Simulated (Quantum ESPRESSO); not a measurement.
# Energy-loss spectra of CaS (Oldhamite) at finite momentum

What would EELS show for CaS (Oldhamite) at finite q? The cell comes from an older database entry, whose edges can differ from later determinations, mostly by under a per cent.

Method: DFT, PBE, plane waves with norm-conserving potentials (PseudoDojo), scalar-relativistic, Liouville-Lanczos linear response at finite momentum transfer, in Quantum ESPRESSO 7.5.

Report form: the programs' logs are mostly left out.

The database entry behind the starting cell differs from later determinations by our own check (0.1 to 0.3 % short, probably kX units), so it need not match the best structure at ambient conditions.

**1. The starting structure**

It takes space group Fm-3m (No. 225, cubic). Conventional cell: a = 5.686 Å, b = 5.686 Å, c = 5.686 Å, α = 90.00°, β = 90.00°, γ = 90.00°. Nearest to Ca lie 6 S at 2.84 Å. Nearest to S lie 6 Ca at 2.84 Å. Farther neighbours and most contacts between anions are not listed.

Coordinates:

```cif
data_structure
_symmetry_space_group_name_H-M 'P 1'
_symmetry_Int_Tables_number 1
_cell_length_a 4.0206
_cell_length_b 4.0206
_cell_length_c 4.0206
_cell_angle_alpha 60.000
_cell_angle_beta 60.000
_cell_angle_gamma 60.000
_cell_volume 45.96
loop_
_atom_site_label
_atom_site_type_symbol
_atom_site_fract_x
_atom_site_fract_y
_atom_site_fract_z
_atom_site_occupancy
Ca1 Ca 0.00000 0.00000 0.00000 1
S2 S 0.50000 0.50000 0.50000 1
```

**2. Ground state**

The self-consistent density comes first; it also tells whether there is a gap, which decides the occupations and the need for a Drude term.

This step: DFT, PBE, plane waves with norm-conserving potentials (PseudoDojo), scalar-relativistic, ground state (Quantum ESPRESSO 7.5).

Contents of scf.in:

```
&control
  calculation = 'scf'
  prefix = 'x'
  outdir = './tmp'
  pseudo_dir = './'
  verbosity = 'high'
/
&system
  ibrav = 0
  nat = 2
  ntyp = 2
  ecutwfc = 70
  occupations = 'smearing'
  smearing = 'fd'
  degauss = 0.003675
  nbnd = 12
/
&electrons
  conv_thr = 1e-09
  electron_maxstep = 100
/
ATOMIC_SPECIES
  Ca 1.0 Ca.upf
  S 1.0 S.upf
CELL_PARAMETERS angstrom
  0.000000000000 2.843000000000 2.843000000000
  2.843000000000 0.000000000000 2.843000000000
  2.843000000000 2.843000000000 0.000000000000
ATOMIC_POSITIONS crystal
  Ca 0.000000000000 0.000000000000 0.000000000000
  S 0.500000000000 0.500000000000 0.500000000000
K_POINTS automatic
  7 7 7 0 0 0
```

On the command line:

```console
$ mpirun -n 4 pw.x -nk 4 -in scf.in
```

It took 9.5 s on 4 MPI ranks of Arm Neoverse N1, shared host; peak memory 0.07 GiB; 38 s of CPU time.

This step gave:

```
total energy           : -99.82 Ry
gap on the k-mesh      : 2.420 eV
direct gap on the mesh : 3.209 eV
```

There is a gap, 2.42 eV on this mesh (points off the mesh can give less).

**3. Ground state with the final occupations**

With the gap or the metal settled, the ground state is repeated with the fitting occupations, and the later steps take its density.

scf.in: that of step 2 with these lines changed.

```diff
@@ -12,6 +12,3 @@
   ecutwfc = 70
-  occupations = 'smearing'
-  smearing = 'fd'
-  degauss = 0.003675
-  nbnd = 12
+  occupations = 'fixed'
 /
```

On the command line:

```console
$ mpirun -n 4 pw.x -nk 4 -in scf.in
```

The job ended after 8.3 s (4 MPI ranks; peak memory 0.07 GiB).

**4. Loss function, TDDFT**

The inverse dielectric function at finite momentum is what electrons and inelastic X-rays measure.

This step: DFT, PBE, plane waves with norm-conserving potentials (PseudoDojo), scalar-relativistic, Liouville-Lanczos linear response at finite momentum transfer (Quantum ESPRESSO 7.5).

Contents of eels.in:

```
&lr_input
  prefix = 'x'
  outdir = './tmp'
  restart = .false.
/
&lr_control
  calculator = 'lanczos'
  itermax = 300
  q1 = 0.19197
  q2 = 0.0
  q3 = 0.0
  approximation = 'TDDFT'
  pseudo_hermitian = .true.
/
```

Contents of spectrum.in:

```
&lr_input
  prefix = 'x'
  outdir = './tmp'
  eels = .true.
  itermax0 = 300
  itermax = 20000
  extrapolation = 'osc'
  epsil = 0.02205
  units = 1
  start = 0.0
  end = 40
  increment = 0.08
/
```

On the command line:

```console
$ mpirun -n 4 turbo_eels.x -nk 4 -in eels.in
$ turbo_spectrum.x -in spectrum.in
```

Run time: 5.4 min. Hardware: 4 MPI ranks; peak memory 0.15 GiB.

Read-outs, printed or worked out from the files:

- f-sum rule violated by: 37.86 %
- centre of weight of the strongest loss peak in the window: 16.13 eV

|q| = 0.30 Å⁻¹. The momentum lies along (1.00, 0.00, 0.00); sum at mesh points, not converged in k. Table of loss function −Im 1/ε(q,E), q = 0.30 Å⁻¹ by energy loss; read off at these points:

energy loss (eV), loss function −Im 1/ε(q,E), q = 0.30 Å⁻¹ and a bar from the least value:
```
      0.0       0.00 
      1.0       0.00 
      2.0       0.00 
      3.0       0.01 
      4.0       0.01 
      5.0       0.02 #
      6.0       0.09 ##
      7.0       0.17 ####
      8.0       0.24 ######
      9.0       0.32 ########
     10.0       0.43 ##########
     11.0       0.56 #############
     12.0       0.72 #################
     13.0       0.90 ######################
     14.0       1.07 ##########################
     15.0       1.19 #############################
     16.0       1.25 ##############################
     16.2       1.25 ##############################
     17.0       1.22 #############################
     18.0       1.11 ###########################
     19.0       0.94 #######################
     20.0       0.76 ##################
     21.0       0.61 ###############
     22.0       0.50 ############
     23.0       0.43 ##########
     24.0       0.40 ##########
     25.0       0.38 #########
     26.0       0.39 #########
     27.0       0.42 ##########
     28.0       0.47 ###########
     29.0       0.53 #############
     30.0       0.58 ##############
     31.0       0.60 ##############
     32.0       0.58 ##############
     33.0       0.55 #############
     34.0       0.52 #############
     35.0       0.51 ############
     36.0       0.51 ############
     37.0       0.54 #############
     38.0       0.57 ##############
     39.0       0.56 ##############
     40.0       0.51 ############
```

**5. Loss function, RPA**

eels.in: that of step 4 with these lines changed.

```diff
@@ -11,3 +11,3 @@
   q3 = 0.0
-  approximation = 'TDDFT'
+  approximation = 'RPA_with_CLFE'
   pseudo_hermitian = .true.
```

spectrum.in is that of step 4.

Wall time 5.3 min (4 MPI ranks); peak memory 0.15 GiB.

Read-outs, printed or worked out from the files:

```
f-sum rule violated by                                    : 42.39 %
centre of weight of the strongest loss peak in the window : 16.16 eV
```

|q| = 0.30 Å⁻¹. The momentum lies along (1.00, 0.00, 0.00); sum at mesh points, not converged in k. Table of loss function −Im 1/ε(q,E), q = 0.30 Å⁻¹ by energy loss; read off at these points:

energy loss (eV), loss function −Im 1/ε(q,E), q = 0.30 Å⁻¹ and a bar from the least value:
```
      0.0       0.00 
      1.0       0.00 
      2.0       0.00 
      3.0       0.01 
      4.0       0.01 
      5.0       0.02 #
      6.0       0.10 ###
      7.0       0.17 ####
      8.0       0.23 ######
      9.0       0.31 ########
     10.0       0.41 ###########
     11.0       0.54 ##############
     12.0       0.71 ###################
     13.0       0.89 #######################
     14.0       1.05 ############################
     15.0       1.13 ##############################
     15.6       1.14 ##############################
     16.0       1.13 ##############################
     17.0       1.08 #############################
     18.0       1.00 ##########################
     19.0       0.90 ########################
     20.0       0.78 ####################
     21.0       0.65 #################
     22.0       0.55 ###############
     23.0       0.48 #############
     24.0       0.43 ###########
     25.0       0.41 ###########
     26.0       0.41 ###########
     27.0       0.44 ###########
     28.0       0.48 #############
     29.0       0.53 ##############
     30.0       0.56 ###############
     30.6       0.57 ###############
     31.0       0.57 ###############
     32.0       0.53 ##############
     33.0       0.47 ############
     34.0       0.42 ###########
     35.0       0.39 ##########
     36.0       0.38 ##########
     37.0       0.40 ###########
     38.0       0.44 ############
     39.0       0.48 #############
     40.0       0.51 #############
```

The centre of weight of the strongest loss peak hardly moves (16.13 to 16.16 eV), at about the same cost.

**6. Summary of results**

```
centre of weight of the strongest loss peak in the window (loss function, TDDFT, q = 0.30 per Å) : 16.1 eV
centre of weight of the strongest loss peak in the window (loss function, RPA, q = 0.30 per Å)   : 16.2 eV
```

The centre of weight of the loss peak changes by under 1 % in “loss function, RPA”. At q = 0.30 Å⁻¹ the loss function has distinct maxima near 16.2 eV, 31.1 eV and 38.4 eV. Heights and fine structure depend on the k-mesh and the broadening typed, and on the length of the Lanczos chain. The window ends at 40 eV, and stronger loss can lie above it. Excitons are missing, and the PBE gap shifts the onset of loss.

[Machine, clock, banner and «Message from routine» lines are left out of the logs.]

[Logs are printed without paths, hosts, clocks, repeated set-up lines and the standing remarks that a program may print on its own settings, such as how far it seeks lower states.]

[Hosts, paths, dates, database ids (printed as entryN), source tags and the programs' standing remarks are cut or masked in the printed files.]
